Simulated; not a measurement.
# Monolayer H-TaSe2: surface electronic structure, part 3 of 3

How far below the vacuum do the levels of monolayer H-TaSe2 lie, and where along the normal do they sit? The plain 1×1 cell leaves out the charge-density wave that the real sheet forms. Spin–orbit coupling is left out of the bands unless a step names it.

From the literature, measured:
- Band energy, first non-dispersive CDW state, below Fermi level: 0.3 eV (ARPES; MBE monolayer on bilayer graphene; Weak non-dispersive feature seen near graphene K point, overlapping graphene pi bands; charge-density-wave phase on a substrate.). “Controlling structure and interfacial interaction of monolayer TaSe2 on bilayer graphene”, 2024, arxiv:2407.19207.
- Band energy, upper non-dispersive band, below Fermi level: 0.3 eV (ARPES; MBE-grown monolayer on bilayer graphene; 10 K; Weak non-dispersive state, seen in the graphene K-point spectrum and overlapping graphene pi bands; charge density wave phase). “Controlling structure and interfacial interaction of monolayer TaSe2 on bilayer graphene”, 2024, pmc:11018566.

DFT, LDA, plane-wave PAW, default files, scalar-relativistic.

So far, work function, upper face (eV): step 3 (relaxation) 5.57.

## (4) Layer-resolved bands, DOS and potential (continued)

Shapes are the site's partial DOS without matrix elements, which overweights lines from ligand s bands. The intensity by emission energy less the core level's binding energy, zero at the Fermi level; read off at these points; values in % of the unpolarised maximum:

```
emission energy less the core level's binding energy (eV)  Se K-beta valence  Se K-beta valence, E along x  Se K-beta valence, E along y  Se K-beta valence, E along z  Se L3-N1  Ta L-beta5
                                                    -16.0               2.08                          2.05                          2.05                          2.14      10.7        9.20
                                                    -15.0               2.64                          2.60                          2.60                          2.73      21.1        11.8
                                                    -14.0               3.46                          3.40                          3.41                          3.56      46.5        15.1
                                                    -13.0               4.33                          4.29                          4.29                          4.40      89.7        18.3
                                                    -12.0               4.83                          4.81                          4.81                          4.88      81.9        20.2
                                                    -11.0               5.39                          5.39                          5.39                          5.38      33.4        20.7
                                                    -10.0               6.64                          6.68                          6.68                          6.54      15.2        21.7
                                                     -9.0               8.98                          9.11                          9.11                          8.71      8.59        24.6
                                                     -8.0               13.3                          13.6                          13.6                          12.7      5.71        30.6
                                                     -7.0               22.0                          22.7                          22.7                          20.4      4.57        40.6
                                                     -6.0               39.7                          41.4                          41.4                          36.3      5.35        55.2
                                                     -5.0               65.1                          66.7                          66.7                          61.8      7.98        72.4
                                                     -4.0               84.5                          82.6                          82.6                          88.3      10.2        87.6
                                                     -3.0               95.0                          93.3                          93.2                          98.4      7.19        97.5
                                                     -2.4               98.8                          96.5                          96.5                           103      5.49        99.9
                                                     -2.0              100.0                          95.6                          95.6                           108      5.34        99.7
                                                     -1.7               99.4                          93.5                          93.5                           111      5.62        98.5
                                                     -1.0               86.8                          80.2                          80.2                          99.7      4.22        92.2
                                                      0.0               50.7                          47.0                          47.0                          57.4      2.25        75.7
                                                      1.0               26.0                          24.3                          24.3                          29.1      1.19        55.5
```

Shapes are the site's partial DOS without matrix elements, which overweights lines from ligand s bands. Emission peaks, by row:

```
                        line  energy (eV)  height (%)
           Se K-beta valence        -1.95         100
Se K-beta valence, E along x        -2.35       96.54
Se K-beta valence, E along y        -2.35       96.51
Se K-beta valence, E along z        -1.65       111.2
                    Se L3-N1       -12.55         100
                    Se L3-N1        -3.85       10.36
                  Ta L-beta5        -2.25         100
```

Recipe: projected DOS times atomic cross section and asymmetry factor (unpolarised light, 60° from the beam), occupied states only, Fermi edge at 77 K, a Lorentzian width of 0.05 eV growing by 0.08 eV per eV of binding energy, and a resolution of 0.6 eV. Each atom is damped by exp[−depth/(λ cos θ)], θ = 0° from the normal, λ from the universal curve. The files freeze Ta 4f, so the spectra stop above those lines. Curves are cut 10 eV under the photon energy, above any shell that the free atom's threshold puts out of reach, or at the lower edge of the window: 16.1 eV at 100 eV, 16.1 eV at 600 eV, 16.1 eV at 1486.7 eV and 16.1 eV at 8047.8 eV. A star in tables and legends marks shells that hold the states left over by the projection (1.1 % of the filled ones), a stand-in for orbitals that the files don't project on. Matrix elements of the solid and inelastic losses aren't modelled, nor non-dipole terms, which matter above 3 keV.

How the area divides among the shells (%):

```
shell  100 eV  600 eV  1486.7 eV  8047.8 eV
Se 4s    34.7    26.3       26.7       48.1
Se 4p    31.3    48.6       40.0       24.6
Ta 6s     0.7     0.8        0.9        2.8
Ta 5d    33.1    24.2       32.3       24.1
```

Regions along c: top from 10.4 to 14.8 Å, middle from 8.3 to 10.0 Å.

States with weight above 0.08 nearest the zero at S of the zone, within the window kept, -5.8 to 3.5 eV (levels that the program groups as degenerate share a row):

```
E (eV)  weight, total  weight, top  weight, middle  spin
 -2.48           1.00         0.23            0.32  down
 -2.48           1.00         0.23            0.32    up
 -1.58           1.00         0.31            0.23  down
 -1.58           1.00         0.31            0.23    up
 -0.67           1.00         0.33            0.15  down
 -0.67           1.00         0.33            0.15    up
 -0.35           1.00         0.14            0.56  down
 -0.35           1.00         0.14            0.56    up
  3.52           1.00         0.03            0.91  down
  3.52           1.00         0.03            0.91    up
```

States with weight above 0.08 nearest the zero at Γ of the zone, within the window kept, -5.8 to 3.5 eV (levels that the program groups as degenerate share a row):

```
E (eV)  weight, total  weight, top  weight, middle  spin
 -1.84           1.00         0.13            0.59  down
 -1.84           1.00         0.13            0.59    up
 -1.70           1.00         0.32            0.17  down
 -1.70           1.00         0.32            0.17    up
 -0.68           1.00         0.21            0.36  down
 -0.68           1.00         0.21            0.36    up
 -0.67           1.00         0.21            0.36  down
 -0.67           1.00         0.21            0.36    up
  0.58           1.00         0.20            0.40  down
  0.58           1.00         0.20            0.40    up
```

States with weight above 0.08 nearest the zero at N of the zone, within the window kept, -5.8 to 3.5 eV (levels that the program groups as degenerate share a row):

```
E (eV)  weight, total  weight, top  weight, middle  spin
 -2.47           1.00         0.23            0.32  down
 -2.47           1.00         0.23            0.32    up
 -1.59           1.00         0.31            0.23  down
 -1.59           1.00         0.31            0.23    up
 -0.66           1.00         0.33            0.15  down
 -0.66           1.00         0.33            0.15    up
 -0.36           1.00         0.14            0.56  down
 -0.36           1.00         0.14            0.56    up
  3.52           1.00         0.03            0.90  down
  3.52           1.00         0.03            0.90    up
```

States with weight above 0.08 nearest the zero at P of the zone, within the window kept, -5.8 to 3.5 eV (levels that the program groups as degenerate share a row):

```
E (eV)  weight, total  weight, top  weight, middle  spin
 -2.47           1.00         0.23            0.32  down
 -2.47           1.00         0.23            0.32    up
 -1.59           1.00         0.31            0.23  down
 -1.59           1.00         0.31            0.23    up
 -0.66           1.00         0.33            0.15  down
 -0.66           1.00         0.33            0.15    up
 -0.36           1.00         0.14            0.56  down
 -0.36           1.00         0.14            0.56    up
  3.52           1.00         0.03            0.90  down
  3.52           1.00         0.03            0.90    up
```

The largest force component on a free atom is 0.077 eV/Å. The relaxation held a dispersion term that this run leaves out, so the two needn't agree; the term doesn't enter the levels. The work function differs by 0.05 eV from that of the relaxation's coarser mesh, a measure of the mesh error. The starting moments died away, so the state found is non-magnetic. At the Fermi level the DOS is 2.65 states/eV a cell, and on the broadened curves Ta 5d holds 68 % of the total there.

## (5) Other settings

This step: DFT, LDA, plane-wave PAW, default files, scalar-relativistic; changed: scf.occupations.method = "tetrahedron_uncorrected", scf.n_extra_bands = 4.

Some settings are changed to see whether the read-outs move.

input.yaml reads:

```yaml
crystal:
  lattice:
    - [3.3602347131, -0.0096528501, 0.0]
    - [1.6906392966, 2.9039644064, 0.0]
    - [0.0, 0.0, 18.32838834]
  atoms:
    - { symbol: Se, position: [0.833781645, 0.833781645, 0.5907776227] }
    - { symbol: Ta, position: [0.5004367101, 0.5004367101, 0.5], spin: -0.6 }
    - { symbol: Se, position: [0.833781645, 0.833781645, 0.4092223773] }
magnetization:
  spin_polarized: true
kpoints:
  mp_grid: { grid: [12, 12, 1] }
scf:
  occupations: { method: tetrahedron_uncorrected }
  n_extra_bands: 4
hamiltonian:
  xc: lda
  pseudopotentials: { kind: paw }
output:
  forces: true
  write_potential: true
  volumetric_format: []
  dos:
    projected: true
    de: 0.05
    e_range: [-30, 12]
    method: { smearing: { sigma: 0.12, scheme: gaussian } }
```

On the command line:

```bash
$ dft run input.yaml --threads 2 --pin off --max-ram 4096MiB --backend cpu --events-out ev --progress --plain --runs-dir out
```

Run time: 39 s. Hardware: 2 threads of Arm Neoverse V2, shared host; peak memory 0.56 GiB; 77 s of CPU time.

This step gave:

```yaml
free_energy: -20451.4517 eV
fermi_energy: 0.4023 eV
dos_at_the_fermi_level: 2.615 states/eV/cell
work_function_upper_face: 5.610 eV
work_function_lower_face: 5.610 eV
```

The DOS has structure finer than the step of the table below, so its rows give means over 0.5 eV, whole bins alone (the curve runs from -16.1 to 3.23 eV). Peaks (eV: height): total -12.38: 4.71, -3.58: 3.99, -2.77: 4.28, -1.38: 5.61; Se 4p -3.58: 2.45, -2.77: 3.08, -1.38: 4.04, -0.88: 1.97; Ta 5d -3.58: 1.12, -1.38: 1.32, -0.07: 1.92, 2.73: 1.85; Se 4s -12.38: 3.95; Ta 6s -13.97: 0.199, -13.68: 0.210, -5.28: 0.234, -4.97: 0.228.

* holds the states left over by the projection beside any projected weight of its own. DOS against E, zero at the Fermi level; means over each step; values in states/eV/cell:

```
E (eV)    total    Se 4p    Ta 5d    Se 4s    Ta 6s   Ta 6p*
 -15.0        0        0        0        0   3.1e-7        0
 -14.5   0.0960  0.00185   2.2e-4   0.0603   0.0335   1.0e-4
 -14.0    0.524   0.0157  0.00412    0.342    0.160  0.00199
 -13.5    0.683   0.0291   0.0153    0.484    0.149  0.00533
 -13.0     1.71   0.0549   0.0833     1.43    0.122   0.0184
 -12.5     3.94   0.0807    0.440     3.32   0.0675   0.0310
 -12.0     1.05  0.00754    0.162    0.873  0.00155  0.00325
 -11.5   6.0e-6        0        0   5.0e-6        0        0
 -11.0        0        0        0        0        0        0
 -10.5        0        0        0        0        0        0
 -10.0        0        0        0        0        0        0
  -9.5        0        0        0        0        0        0
  -9.0        0        0        0        0        0        0
  -8.5        0        0        0        0        0        0
  -8.0        0        0        0        0        0        0
  -7.5        0        0        0        0        0        0
  -7.0        0        0        0        0        0        0
  -6.5        0        0        0        0        0        0
  -6.0    0.153   0.0991   0.0261  0.00576   0.0200  0.00247
  -5.5     1.31    0.813    0.262   0.0617    0.153   0.0209
  -5.0     2.13     1.30    0.525   0.0791    0.193   0.0324
  -4.5     2.10     1.40    0.574   0.0561   0.0406   0.0318
  -4.0     2.35     1.55    0.482    0.143    0.126   0.0484
  -3.5     2.39     1.52    0.640    0.125   0.0651   0.0471
  -3.0     2.09     1.50    0.489   0.0393   0.0178   0.0411
  -2.5     2.65     1.73    0.848   0.0244   0.0134   0.0390
  -2.0     1.86     1.19    0.606   0.0196  0.00966   0.0347
  -1.5     4.24     3.06     1.00   0.0880   0.0138   0.0780
  -1.0     2.20     1.78    0.351   0.0204  0.00264   0.0466
  -0.5     1.21    0.598    0.545  0.00678   0.0190   0.0420
   0.0     2.29    0.598     1.58   0.0255   0.0311   0.0600
   0.5     1.00    0.239    0.713  0.00985  0.00949   0.0289
   1.0   0.0289  0.00594   0.0220   6.2e-5   2.5e-5   8.0e-4
   1.5        0        0        0        0        0        0
   2.0  0.00565  0.00126  0.00374   3.1e-5   3.6e-4   2.6e-4
   2.5     1.34    0.441    0.768   0.0141   0.0294   0.0848
```

This run's widths, added to any smearing of the DOS itself: Gaussian 0.2 eV, Lorentzian 0.1 eV. The intensity by binding energy, zero at the Fermi level; values in % of the maximum within 13 eV:

```
binding energy (eV)  100 eV  1486.7 eV  5414.7 eV  5950 eV
               -1.0   0.504      0.680      0.412    0.391
               -0.5    1.16       1.60      0.971    0.920
                0.0    22.2       31.9       19.7     18.6
                0.5    18.9       26.2       15.8     15.0
                1.0    30.6       39.0       22.3     21.1
                1.5    65.8       85.2       50.0     47.4
                2.0    30.3       40.3       23.8     22.5
                2.5    39.7       52.9       31.2     29.5
                3.0    30.2       39.2       23.1     21.9
                3.5    39.1       50.7       31.2     29.7
                4.0    36.1       45.9       28.7     27.4
                4.5    34.1       44.5       26.6     25.2
                5.0    29.9       39.0       24.3     23.2
                5.5    17.9       23.0       14.6     14.0
                6.0    2.63       3.37       2.13     2.04
                6.5   0.592      0.755      0.483    0.463
                7.0   0.366      0.461      0.303    0.291
                7.5   0.276      0.342      0.232    0.224
                8.0   0.234      0.282      0.201    0.195
                8.5   0.217      0.255      0.191    0.187
                9.0   0.220      0.250      0.199    0.196
                9.5   0.244      0.269      0.227    0.224
               10.0   0.300      0.321      0.287    0.284
               10.5   0.420      0.438      0.409    0.407
               11.0   0.705      0.720      0.697    0.695
               11.5    1.68       1.69       1.67     1.67
               12.0    21.9       22.1       21.8     21.8
               12.5    93.8       93.4       93.9     94.0
               13.0    39.4       38.5       39.9     40.0
               13.5    13.9       13.7       14.5     14.6
               14.0    10.5       10.3       11.2     11.3
               14.5    1.97       1.95       2.10     2.12
               15.0   0.421      0.423      0.430    0.431
               15.5   0.252      0.256      0.253    0.253
               16.0   0.176      0.180      0.175    0.175
```

Spectra as before, but with a recipe of its own (widths, and in some runs the light), which changes peak heights and what is resolved: Gaussian 0.2 eV, Lorentzian 0.1 eV plus 0 times the binding energy, unpolarised light, analyser at 45°, emission 60° from the normal, Fermi edge at 300 K; some photon energies differ too.

The two runs compared:

```
                               quantity  this run  base run  difference
         work function, upper face (eV)    5.6098    5.6172    -0.00740
         work function, lower face (eV)    5.6098    5.6172    -0.00740
DOS at the Fermi level (states/eV/cell)    2.6154    2.6539     -0.0385
```

The work function move by 0.01 eV at most against the base run, so this change doesn't matter for them.

## (6) Results

| Item | Value |
| --- | --- |
| work function | 5.62 eV |

**Reading.** The Fermi level of monolayer H-TaSe2 lies 5.62 eV below the vacuum. At 1486.7 eV the valence spectrum has its highest listed peaks within 13 eV at 0.3 eV (Ta 5d), 1.4 eV (Se 4p), 2.6 eV (Se 4p), 3.7 eV (Se 4p) and 12.5 eV (Se 4s). The shell named is the one with most of the intensity, cross sections included, not always the one with most states there. In the main run, from 1486.7 eV towards hard X-rays the Se 4s share grows by 21 points, as its cross section falls more slowly with photon energy than those of the shells it gains on. No difference from the measured values is worked out, since they weren't matched one to one with these outputs. This material forms a charge-density wave below an ordering temperature, which the 1×1 cell can't hold. Runs of this task that aren't shown: a run on the same cell and settings as one shown. Small or evenly spaced maxima in the DOS and spectra can be ripples of the k-mesh. Spin–orbit coupling is left out, which matters for the heavy atoms here.

[Logs are printed without paths, hosts, clocks, repeated set-up lines and the standing remarks that a program may print on its own settings, such as how far it seeks lower states.]

[Hosts, paths, dates, database ids (printed as entryN), source tags and the programs' standing remarks are cut or masked in the printed files.]

[Maps of the electrostatic potential energy from the program leave out the sawtooth potential of an applied field or a dipole correction, so their vacuum need not be flat; work functions include it.]
